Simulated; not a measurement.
# Charge state −2 of As_F in ScF3 (Pm-3m)

How does the lattice of ScF3 (Pm-3m) respond to As_F at charge −2, and which states lie at the filling edge? The model is a cell of 32 host atoms with 1 F taken out and 1 As put in.

Method: plane-wave PAW DFT, PBEsol; relaxation of all atoms of a supercell at fixed charge in a uniform background.

## 1. Set-up

The cell holds 32 atoms: 8 Sc, 23 F and 1 As. Cell: a = 8.041 Å, b = 8.041 Å, c = 8.041 Å, α = 90.0°, β = 90.0°, γ = 90.0°. It derives from ScF3 (space group Pm-3m). Nearest the centre at fractional (0.500, 0.500, 0.250): As19 at 0.00 Å, Sc25 at 2.01 Å, Sc29 at 2.01 Å, F4 at 2.84 Å, F26 at 2.84 Å, F14 at 2.84 Å, F16 at 2.84 Å, F8 at 2.84 Å. The cell carries charge −2.

Structure file:

```xyz
32
Lattice="5.6859 3.2828 4.6424 -5.6859 3.2828 4.6424 0.0000 -6.5655 4.6424" Properties=species:S:1:pos:R:3 pbc="T T T"
Sc    0.0000    0.0000    0.0000
F     1.4215   -2.4621    3.4818
F    -2.8429    0.0000    3.4818
F     1.4215    2.4621    3.4818
Sc    0.0000   -3.2828    2.3212
F     1.4215   -5.7448    5.8030
F    -2.8429   -3.2828    5.8030
F     1.4215   -0.8207    5.8030
Sc   -2.8429    1.6414    2.3212
F    -1.4215   -0.8207    5.8030
F    -5.6859    1.6414    5.8030
F    -1.4215    4.1034    5.8030
Sc   -2.8429   -1.6414    4.6424
F    -1.4215   -4.1034    8.1241
F    -5.6859   -1.6414    8.1241
F    -1.4215    0.8207    8.1241
Sc    2.8429    1.6414    2.3212
F     4.2644   -0.8207    5.8030
As    0.0000    1.6414    5.8030
F     4.2644    4.1034    5.8030
Sc    2.8429   -1.6414    4.6424
F     4.2644   -4.1034    8.1241
F     0.0000   -1.6414    8.1241
F     4.2644    0.8207    8.1241
Sc    0.0000    3.2828    4.6424
F     1.4215    0.8207    8.1241
F    -2.8429    3.2828    8.1241
F     1.4215    5.7448    8.1241
Sc    0.0000    0.0000    6.9636
F     1.4215   -2.4621   10.4453
F    -2.8429    0.0000   10.4453
F     1.4215    2.4621   10.4453
```

Screening for the image-charge correction: ε∞ = 2.25, ε0 = 8.33, from a response run on this crystal (DFPT, PBEsol) at that run's own cell.

The cell's shortest repeat is 8.0 Å.

## 2. Relaxation, PBEsol

Each atom starts 0.05 Å or so off its site in a random direction: a symmetric start keeps its symmetry, and would miss off-centre moves and Jahn–Teller distortions. Forces are taken at one point at (¼, ¼, ¼). The cell holds 2 electrons more than the neutral one, with a uniform background that keeps it neutral on the whole.

Contents of qm2.relax/input.yaml:

```yaml
crystal:
  lattice:
    - [2.84294525, 1.64137522, 2.32118459]
    - [-2.84294525, 1.64137522, 2.32118459]
    - [0.0, -3.2827504, 2.32118463]
  atoms:
    - { symbol: Sc, position: [0.0, 0.0, 0.0] }
    - { symbol: F, position: [0.5, 2.0e-06, 0.999998] }
    - { symbol: F, position: [2.0e-06, 0.999998, 0.5] }
    - { symbol: F, position: [0.999998, 0.5, 2.0e-06] }
  supercell: [2, 2, 2]
  defects: [{ substitution: { at: 18, symbol: As } }]
total_charge: -2
basis:
  ecutwfc: 420
  xc_grid: 2
hamiltonian:
  xc: pbesol
kpoints:
  mp_grid: { grid: [1, 1, 1], shift: [0.25, 0.25, 0.25] }
scf:
  occupations: { method: fixed }
  max_iter: 100
output:
  forces: true
  charged_corrections:
    epsilon: 2.25
    static_epsilon: 8.33
    defect_position: [0.500001, 0.499999, 0.25]
relax:
  f_tol: 0.02
  max_steps: 60
  random_displacement: { amplitude: 0.05, seed: 7327 }
checkpoint:
  write: "../qm2.relax.run"
  compress: false
  write_wavefunctions: true
  write_every: 100000
```

Run with:

```bash
$ dft run input.yaml --threads 4 --pin off --max-ram 9420MiB --backend cpu --events-out ev --progress --plain --runs-dir out
```

Numbers of over 12 decimals in the logs are rounded to 6 here.

Output:

```text
[... repeated set-up lines and file paths are left out, and long positions are rounded to six places ...]
Engine: dft, aarch64-unknown-linux-gnu
Pseudopotentials: kind: paw
Pseudopotential: Sc, paw, valence charge 11, recommended cutoff 420 eV (normal), Sc.paw
Pseudopotential: F, paw, valence charge 7, recommended cutoff 420 eV (normal), F.paw
Pseudopotential: As, paw, valence charge 15, recommended cutoff 420 eV (normal), As.paw
Functional definition: PBEsol
  exchange = pbesol_x
  correlation = pbesol_c
Crystal: 32 atoms, lattice volume = 519.909 Å³
Basis set: ecut = 420 eV, 10131 PW (Γ), exchange–correlation on 108×108×108 points (8 copies of the dense FFT grid, shifted against one another)
Bands: 165, of which v1, the nominal top of the filled ones, is band 133 counted from 1 (132 counted from 0)
Symmetry: 1 space group operations
k-points: 1
Non-local potential: Sc, projectors of the file, l = 0: 3, l = 1: 2, l = 2: 3, l = 3: 1
Non-local potential: F, projectors of the file, l = 0: 2, l = 1: 2, l = 2: 1
Non-local potential: As, projectors of the file, l = 0: 2, l = 1: 2, l = 2: 3, l = 3: 1
PAW form: soft (Blöchl's): semilocal exchange-correlation on the pseudo side does not see the compensation charge
PAW frozen core: Sc, regenerated for the run's functional, and the local potential with it (the file was generated under x = pbe(κ = 0.804, μ = 0.219515), c = pbe(β = 0.066725))
PAW frozen core: F, regenerated for the run's functional, and the local potential with it (the file was generated under x = pbe(κ = 0.804, μ = 0.219515), c = pbe(β = 0.066725))
PAW frozen core: As, regenerated for the run's functional, and the local potential with it (the file was generated under x = pbe(κ = 0.804, μ = 0.219515), c = pbe(β = 0.066725))
PAW one-centre angular grid: Sc, 590 points (default); XC on 64 Gauss nodes
PAW one-centre angular grid: F, 110 points (default); XC on 64 Gauss nodes
PAW one-centre angular grid: As, 590 points (default); XC on 64 Gauss nodes
Initial density: superposition of atomic densities (neutral atoms scaled as one to the charged cell's electrons: chi_scale 0, normalization atom), corrected by the library's trained network
Initial wavefunctions: pseudopotential atomic-orbital guess
Functional: x = pbesol(κ = 0.804, μ = 0.123457), c = pbesol(β = 0.046)
SCF iter   1: F=—  HF=-40155.709971 eV  |F-HF|=—  |Δ(HF+E_count)|=         —  Δρ=3.85e-2  dr2=9.42e0  ethr=1.77e-3  ⟨swp⟩=3.0  Hψ=515  notcnv=0  defer=27
preconditioner: auto → Resta (q_TF=auto, 2.440 Å⁻¹)  ε∞=3.2  [insulator: Δε(μ)=2.577 eV  Ē_g=16.903 eV  n_scr=122 (ndim 8)  ℏωp=25.2 eV  f_vac=0.283  ε∞_Penn≈3.2]
SCF iter   2: F=—  HF=-40152.961044 eV  |F-HF|=—  |Δ(HF+E_count)|=    2.75e0  Δρ=1.13e-2  dr2=1.62e0  ethr=1.77e-3  ⟨swp⟩=2.0  Hψ=279  notcnv=0  defer=26
SCF iter   3: F=—  HF=-40152.502210 eV  |F-HF|=—  |Δ(HF+E_count)|=   4.59e-1  Δρ=5.49e-3  dr2=3.59e-1  ethr=6.10e-4  ⟨swp⟩=3.0  Hψ=307  notcnv=0  defer=28
SCF iter   4: F=—  HF=-40153.246147 eV  |F-HF|=—  |Δ(HF+E_count)|=   7.44e-1  Δρ=3.73e-2  dr2=2.07e1  ethr=1.35e-4  ⟨swp⟩=2.0  Hψ=241  notcnv=0  defer=29  recentre
SCF iter   5: F=—  HF=-40152.432069 eV  |F-HF|=—  |Δ(HF+E_count)|=   8.14e-1  Δρ=3.05e-3  dr2=1.60e-1  ethr=1.35e-4  ⟨swp⟩=3.0  Hψ=218  notcnv=0  defer=30
SCF iter   6: F=—  HF=-40152.637909 eV  |F-HF|=—  |Δ(HF+E_count)|=   2.06e-1  Δρ=3.32e-2  dr2=1.77e1  ethr=6.03e-5  ⟨swp⟩=3.0  Hψ=306  notcnv=0  defer=30  recentre
SCF iter   7: F=—  HF=-40152.450846 eV  |F-HF|=—  |Δ(HF+E_count)|=   1.87e-1  Δρ=3.79e-3  dr2=2.29e-1  ethr=6.03e-5  ⟨swp⟩=3.0  Hψ=214  notcnv=0  defer=30
SCF iter   8: F=—  HF=-40152.443562 eV  |F-HF|=—  |Δ(HF+E_count)|=   7.28e-3  Δρ=3.52e-3  dr2=1.99e-1  ethr=6.03e-5  ⟨swp⟩=2.0  Hψ=180  notcnv=0  defer=30
SCF iter   9: F=—  HF=-40152.441462 eV  |F-HF|=—  |Δ(HF+E_count)|=   2.10e-3  Δρ=3.42e-3  dr2=1.85e-1  ethr=6.03e-5  ⟨swp⟩=2.0  Hψ=139  notcnv=0  defer=30
SCF iter  10: F=—  HF=-40152.437847 eV  |F-HF|=—  |Δ(HF+E_count)|=   3.62e-3  Δρ=3.24e-3  dr2=1.69e-1  ethr=6.03e-5  ⟨swp⟩=2.0  Hψ=139  notcnv=0  defer=29
SCF iter  11: F=—  HF=-40152.432642 eV  |F-HF|=—  |Δ(HF+E_count)|=   5.20e-3  Δρ=3.01e-3  dr2=1.46e-1  ethr=6.03e-5  ⟨swp⟩=2.0  Hψ=139  notcnv=0  defer=28
SCF iter  12: F=—  HF=-40152.432664 eV  |F-HF|=—  |Δ(HF+E_count)|=   2.19e-5  Δρ=3.02e-3  dr2=1.47e-1  ethr=5.47e-5  ⟨swp⟩=1.0  Hψ=137  notcnv=0  defer=28
SCF iter  13: F=—  HF=-40152.427795 eV  |F-HF|=—  |Δ(HF+E_count)|=   4.87e-3  Δρ=2.17e-3  dr2=7.49e-2  ethr=5.47e-5  ⟨swp⟩=1.0  Hψ=137  notcnv=0  defer=28
SCF iter  14: F=—  HF=-40152.450369 eV  |F-HF|=—  |Δ(HF+E_count)|=   2.26e-2  Δρ=3.22e-2  dr2=1.67e1  ethr=2.82e-5  ⟨swp⟩=2.0  Hψ=140  notcnv=0  defer=29  recentre
SCF iter  15: F=—  HF=-40152.443299 eV  |F-HF|=—  |Δ(HF+E_count)|=   7.07e-3  Δρ=3.14e-2  dr2=1.59e1  ethr=2.82e-5  ⟨swp⟩=2.0  Hψ=138  notcnv=0  defer=28
SCF iter  16: F=—  HF=-40152.429686 eV  |F-HF|=—  |Δ(HF+E_count)|=   1.36e-2  Δρ=1.78e-2  dr2=5.07e0  ethr=2.82e-5  ⟨swp⟩=1.0  Hψ=137  notcnv=0  defer=28
SCF iter  17: F=—  HF=-40152.432222 eV  |F-HF|=—  |Δ(HF+E_count)|=   2.54e-3  Δρ=2.99e-3  dr2=1.43e-1  ethr=2.82e-5  ⟨swp⟩=2.0  Hψ=139  notcnv=0  defer=30
[...]
relax step  19: F+E_penalty+E_count = -40158.77801315 eV  Δ(F+E_penalty+E_count) = -9.976e-5 eV  max|allowed force component| = 1.787e-2 eV/Å  Δτ_max = 0.0332 Å  (8 SCF iters, accepted)
NSCF: frozen V_eff on 1 k-points
the band table was solved once a step of the walk had ended and its energy, with any forces and stress, was formed, with the checks that follow a solve (717 applications of the Hamiltonian). They found nothing against the state; [...]
SCF converged after 8 iterations
Free energy (F): -40158.778013 eV
Harris-Foulkes:  -40158.778013 eV  (|F-HF|=5.10e-8)
Internal energy: -40158.778013 eV  (E = F + TS)
E sigma→0 (E₀):  -40158.778013 eV
Fermi energy:    4.644776 eV
--- Per-component energies (eV) ---
  E_band       = -3214.067242
  E_kinetic    = 6953.994143
  E_local      = -27286.463251  (includes V_loc(G=0)·N_el)
  E_nonlocal   = 1662.570024
  E_hartree    = 10556.176884
  E_xc         = -2733.685032
  E_vxc        = -3465.449865  (∫ρ·V_xc dr)
  E_paw        = -13692.682305  (= ΣΔE_a)
  E_vpaw       = -2191.118653  (= ΣTr[D̂ρ^β])
  E_aug_tail   = 0.047121  (compensation charges beyond the density's cutoff)
  E_ewald      = -15621.710406
  E_core_change = 2.974810  (= ΣΔE_core)
  E_smearing   = -0.000000  (= −TS)
  E_closure    = -0.000000  (closes the sum)
  E_deformation_potential = -22.051845  (in the stress; not in F)
  Σ components = -40158.778013   (vs F -40158.778013, Δ=0.00e0)
--- Forces (eV/Å), atoms counted from 1 ---
  atom   1  Sc    -0.00268699    -0.00943335     0.00596007
  atom   2  F      0.01351457     0.00901563     0.01460352
  atom   3  F      0.00694562    -0.01124901     0.01303805
  atom   4  F     -0.01665535     0.00635138     0.01212656
  atom   5  Sc    -0.00581638     0.00586539    -0.01134999
  atom   6  F      0.00380342     0.00115315    -0.00161936
  atom   7  F      0.00022978     0.01076598    -0.00892785
  atom   8  F     -0.00503118     0.00019357    -0.00311784
  atom   9  Sc     0.01013206    -0.00181619     0.00846753
  atom  10  F      0.00504903     0.00637935    -0.01239946
  atom  11  F      0.00049822     0.00509743    -0.00220930
  atom  12  F      0.01786847    -0.01235700    -0.01209110
  atom  13  Sc    -0.01304358    -0.00351021    -0.00167367
  atom  14  F      0.01564374     0.00310922     0.01415589
  atom  15  F     -0.00002859    -0.00369889     0.00312924
  atom  16  F      0.00455734    -0.00216479    -0.00512998
  atom  17  Sc    -0.00693274    -0.00163061     0.00834908
  atom  18  F     -0.01363490    -0.00631241    -0.00790196
  atom  19  As    -0.00290641     0.00284588     0.01431806
  atom  20  F     -0.00212014     0.00267914     0.00062537
  atom  21  Sc     0.01642048     0.00418106    -0.00619621
  atom  22  F      0.00143164     0.00186278    -0.00043717
  atom  23  F      0.00088034    -0.00233517     0.00309925
  atom  24  F     -0.01217325     0.01164410     0.01560163
  atom  25  Sc    -0.00075656     0.01401338    -0.01442224
  atom  26  F     -0.00327444    -0.00254445    -0.00292339
  atom  27  F     -0.00253253    -0.01181091     0.00839764
  atom  28  F     -0.00017972     0.00009860    -0.00209227
  atom  29  Sc    -0.00716659    -0.00950518     0.00161388
  atom  30  F     -0.01658909    -0.01172628    -0.01129049
  atom  31  F      0.00073098     0.01236609    -0.00966094
  atom  32  F      0.01379907    -0.00762955    -0.01020715
  max |Σ_I F_I| component: 1.65e-4 eV/Å
--- Charged-cell corrections in eV (Makov–Payne, q = -2.000 e, ε = 8.330) ---
  F (periodic)     = -40158.778013  (uncorrected; the corrections below are reported, never added to it)
  E_corr1          = +1.219923  (monopole, q²α_M/2εL)
  F Makov-Payne    = -40157.558090  (F + E_corr1; no measured alignment; for a localised charge, not one spread in a band: unchecked)
  no potential alignment in this run, which stands beside a crystal: run the host's input off dft write-host-input, and read the two finished runs by dft place-levels (neither reads a slab, a wire or a sheet, whose cell leaves a vacuum)
--- Band table (eV) ---
  k-point 0: bands = ["-46.1622", "-45.9173", "-45.8123", "-45.8052", [... 157 left out ...] "8.4149", "8.5091", "8.6855", "8.7586"]
--- Relaxed structure (19 steps of the walk, 17 accepted, 0 SCFs on fresh bases) ---
  F+E_penalty+E_count = -40158.77801315 eV   max|allowed force component| = 1.787e-2 eV/Å
  atoms:
    - { symbol: Sc, position: [-0.003044, -0.002242, -0.013603] }
    - { symbol: F, position: [0.254425, 0.008838, 0.499163] }
    - { symbol: F, position: [0.004832, 0.518460, 0.234253] }
    - { symbol: F, position: [0.503139, 0.233642, -0.040679] }
    - { symbol: Sc, position: [0.005698, 0.005946, 0.486474] }
    - { symbol: F, position: [0.245102, -0.008599, 0.987629] }
    - { symbol: F, position: [-0.025684, 0.495281, 0.739214] }
    - { symbol: F, position: [0.571345, 0.261973, 0.601709] }
    - { symbol: Sc, position: [-0.015080, 0.498041, -0.013948] }
    - { symbol: F, position: [0.261712, 0.571783, 0.602293] }
    - { symbol: F, position: [0.002821, 1.004245, 0.234988] }
    - { symbol: F, position: [0.486072, 0.739500, 0.034085] }
    - { symbol: Sc, position: [0.055916, 0.503935, 0.484498] }
    - { symbol: F, position: [0.232608, 0.502590, 0.958506] }
    - { symbol: F, position: [-0.000976, 0.998840, 0.737683] }
    - { symbol: F, position: [0.519743, 0.774300, 0.481451] }
    - { symbol: Sc, position: [0.497244, -0.013879, -0.013018] }
    - { symbol: F, position: [0.758644, 0.015569, 0.479213] }
    - { symbol: As, position: [0.361788, 0.363471, 0.306515] }
    - { symbol: F, position: [0.988841, 0.245816, -0.013438] }
    - { symbol: Sc, position: [0.503724, 0.055240, 0.485613] }
    - { symbol: F, position: [0.749059, -0.013214, 0.982196] }
    - { symbol: F, position: [0.532024, 0.532616, 0.780087] }
    - { symbol: F, position: [1.008109, 0.254756, 0.499443] }
    - { symbol: Sc, position: [0.478187, 0.479330, 0.027131] }
    - { symbol: F, position: [0.773102, 0.520493, 0.480561] }
    - { symbol: F, position: [0.518706, 1.006158, 0.235065] }
    - { symbol: F, position: [0.987366, 0.749896, -0.017589] }
    - { symbol: Sc, position: [0.526628, 0.526976, 0.531501] }
    - { symbol: F, position: [0.738323, 0.488207, 1.033843] }
    - { symbol: F, position: [0.493932, 0.975265, 0.740062] }
    - { symbol: F, position: [1.016104, 0.758960, 0.477813] }
```

The job ended after 74 s (4 threads of Arm Neoverse V2, shared host; peak memory 0.82 GiB).

The steps of the relaxation:

```csv
step,energy less that of the first step (eV),largest force component (eV/Å)
1,0.0000,7.8753
2,-2.6245,1.2013
3,-3.4195,1.4114
4,-3.9988,1.0759
5,-4.4922,0.9356
6,-4.9318,0.7644
7,-5.3635,0.5483
8,-5.7944,0.5463
9,-6.1191,0.2546
10,-6.2725,0.1793
11,-6.3019,0.1904
12,-6.3112,0.2722
13,-6.2965,0.4727
14,-6.3279,0.1190
15,-6.3400,0.0346
16,-6.3492,0.0234
17,-6.3031,0.3508
18,-6.3512,0.0101
19,-6.3513,0.0179
```

Relaxation steps 13, 17 were tried and not accepted.

The atoms that moved most (Å, from the sites as typed, ahead of the random displacement, the mean shift of all atoms taken out):

```csv
atom,dx,dy,dz,length
As19,-0.006,-1.276,-1.029,1.639
F10,-0.338,-0.400,0.846,0.995
F8,0.341,-0.397,0.843,0.992
Sc13,0.299,0.296,0.190,0.462
Sc21,-0.289,0.285,0.191,0.449
F23,0.000,0.012,0.424,0.424
Sc29,0.002,-0.033,0.379,0.380
F14,-0.110,0.221,-0.278,0.371
```

Final coordinates:

```xyz
32
Lattice="5.6859 3.2828 4.6424 -5.6859 3.2828 4.6424 0.0000 -6.5655 4.6424" Properties=species:S:1:pos:R:3 pbc="T T T"
Sc   -0.0046    0.0720   -0.0877
F     1.3964   -2.4130    3.5395
F    -2.9204    0.1799    3.5168
F     1.5323    2.6857    3.2316
Sc   -0.0014   -3.1557    2.3124
F     1.4425   -5.7079    5.6829
F    -2.9622   -3.3117    5.6117
F     1.7591   -1.2149    6.6619
Sc   -2.9175    1.6770    2.1773
F    -1.7630   -1.2182    6.6655
F    -5.6940    1.7631    5.7661
F    -1.4410    3.7995    5.8478
Sc   -2.5474   -1.3431    4.8483
F    -1.5351   -3.8796    7.8628
F    -5.6848   -1.5675    8.0571
F    -1.4474    1.0871    8.2425
Sc    2.9062    1.6722    2.1835
F     4.2250   -0.6047    5.8189
As   -0.0096    0.3684    4.7899
F     4.2248    4.1413    5.6694
Sc    2.5500   -1.3534    4.8493
F     4.3342   -4.0330    7.9758
F    -0.0034   -1.6267    8.5639
F     4.2835    0.8666    8.1813
Sc   -0.0065    2.9652    4.5711
F     1.4363    1.0914    8.2363
F    -2.7716    3.4624    8.1702
F     1.3502    5.8185    7.9834
Sc   -0.0020   -0.0308    7.3586
F     1.4221   -2.7613   10.4935
F    -2.7368   -0.0359   10.2562
F     1.4621    2.6900   10.4587
```

The largest force component ends at 0.0179 eV/Å, within the tolerance of 0.02 eV/Å. The energy fell by 6.35 eV, counted from the randomly displaced start.

Neighbours of As19 at the end:

```csv
atom,distance (Å)
Sc29,2.600
Sc25,2.606
F10,3.018
F8,3.023
Sc13,3.062
Sc21,3.085
F3,3.183
F14,3.188
F4,3.190
F27,3.190
```

## 3. A series in cutoff

Contents of qm2.e250/input.yaml:

```yaml
crystal:
  checkpoint: "../qm2.relax.run"
  host: checkpoint
total_charge: -2
basis:
  ecutwfc: 250
  xc_grid: 2
hamiltonian:
  xc: pbesol
kpoints:
  mp_grid: { grid: [1, 1, 1], shift: [0.25, 0.25, 0.25] }
scf:
  occupations: { method: fixed }
  max_iter: 100
output:
  forces: true
  charged_corrections:
    epsilon: 2.25
    static_epsilon: 8.33
    defect_position: [0.500001, 0.499999, 0.25]
  eigenvalues: true
checkpoint:
  write: "../qm2.e250.run"
  compress: false
  write_wavefunctions: false
  write_every: 100000
```

Single points on the same structure, on Arm Neoverse V2, shared host:

```csv
setting,threads,energy less the last (eV),largest force (eV/Å),SCF cycles,time,peak memory (GiB)
ecutwfc 250,4,68.2856,0.458,12,3.8 s,0.54
ecutwfc 300,4,15.7958,0.075,12,4.3 s,0.60
ecutwfc 350,4,2.8818,0.026,12,5.2 s,0.67
ecutwfc 420,4,0.1432,0.018,11,6.2 s,0.79
ecutwfc 500,4,0.0266,0.018,11,7.7 s,0.93
ecutwfc 600,4,0.0096,0.018,11,10 s,1.2
ecutwfc 750,4,0.0000,0.018,11,13 s,1.4
```

## 4. What came out

| Property | Result |
| --- | --- |
| charge | −2 |
| total moment | none, the run has no spin polarisation |
| energy gained in the first finished relaxation of this state as set up | 6.35 eV, from the randomly displaced start |
| largest displacement from the ideal sites | 1.64 Å |
| neighbours of As19 | Sc 2.60, Sc 2.61, F 3.02, F 3.02, Sc 3.06, Sc 3.09 Å |
| move of As19 off its site | 1.64 Å |

In words: At charge −2 the cell relaxes by 6.35 eV from its start (a figure that depends in part on that start) in its first finished relaxation; after the last one (PBEsol) atoms stand up to 1.64 Å from the ideal sites. The energy fell by 6.351 eV from the randomly displaced start; against the sites as typed, As19 ends farthest off, by 1.64 Å, once the mean shift is taken out. As19 ends 1.63 Å from where it was put, so the defect's name tells the start alone. Atoms in the farther half of the cell moved by 0.12 Å (median): the host may distort by itself, the coarse k-points may move its atoms, or the cell is too small for the defect's strain, so these moves and energies may not be those of an isolated defect. The character of the states at the filling edge was not obtained, because no run with that analysis finished for this charge. Limits: one k-point off the zone centre stands for the whole zone; the images are only 8.0 Å apart; PBEsol makes the gap too small and tends to spread out bound carriers.

[Logs are printed without paths, hosts, clocks, repeated set-up lines and the standing remarks that a program may print on its own settings, such as how far it seeks lower states.]

[Hosts, paths, dates, database ids (printed as entryN), source tags and the programs' standing remarks are cut or masked in the printed files.]

[A defect's name tells the site on which it was built; relaxed atoms can leave that site.]

[For some hosts the program warned that the k-mesh of the response run may be too coarse for force constants and the static dielectric constant; such warnings are not shown here.]
